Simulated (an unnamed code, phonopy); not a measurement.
Entries from a set of simulations; values are calculated unless marked as measured.

## How KCl (Sylvite, Fm-3m) expands on warming

It takes space group Fm-3m (No. 225, cubic). The conventional cell has a = 6.077 Å, b = 6.077 Å, c = 6.077 Å, α = 90.00°, β = 90.00°, γ = 90.00°. Nearest to K lie 6 Cl at 3.04 Å. Cl has 6 K at 3.04 Å nearest. Farther neighbours and most contacts between anions are not listed.

- method: DFT LDA, scalar-relativistic, plane waves, PAW
- program: the unnamed code and phonopy 4.10.0
- settings of one run: cutoff 487.2 eV, 12×12×12 k-mesh, fixed occupations, highest temperature 800 K, menu sort converge, 4×4×4 q-mesh
- cost: 8 runs, 54 min in all on 4 threads of Arm Neoverse V2, shared host (the runs of this entry)
- notes: The program’s warnings: thermal expansion settings.
- settings of these figures: LDA, 487.2 eV, k 12×12×12, q 4×4×4
- volume expansion coefficient at 298 K: 108.6 1e-6/K
- C_P at 298 K: 25.43 J/mol-atom/K
- entropy at 298 K: 40.38 J/mol-atom/K
- isothermal bulk modulus at 298 K: 20.15 GPa
- Grüneisen parameter at 298 K: 1.576
- volume at 298 K: 28.93 Å³/atom
- principal linear expansion coefficients at 298 K: 36.2, 36.2, 36.2 1e-6/K

Near room temperature KCl (Sylvite) expands by 109 × 10⁻⁶/K in volume by LDA, with C_P = 25.4 J/(mol K) per mole of atoms and B_T = 20.1 GPa. Between 298.15 and 800 K the bulk modulus falls by 46 % and the Grüneisen parameter grows; in this range the quasi-harmonic approximation, which lacks anharmonicity at fixed volume, tends to overshoot.

[Hosts, paths, dates, database ids (printed as entryN), source tags and the programs' standing remarks are cut or masked in the printed files.]

[A step with changed settings may run another functional than the one named; its input shows which.]
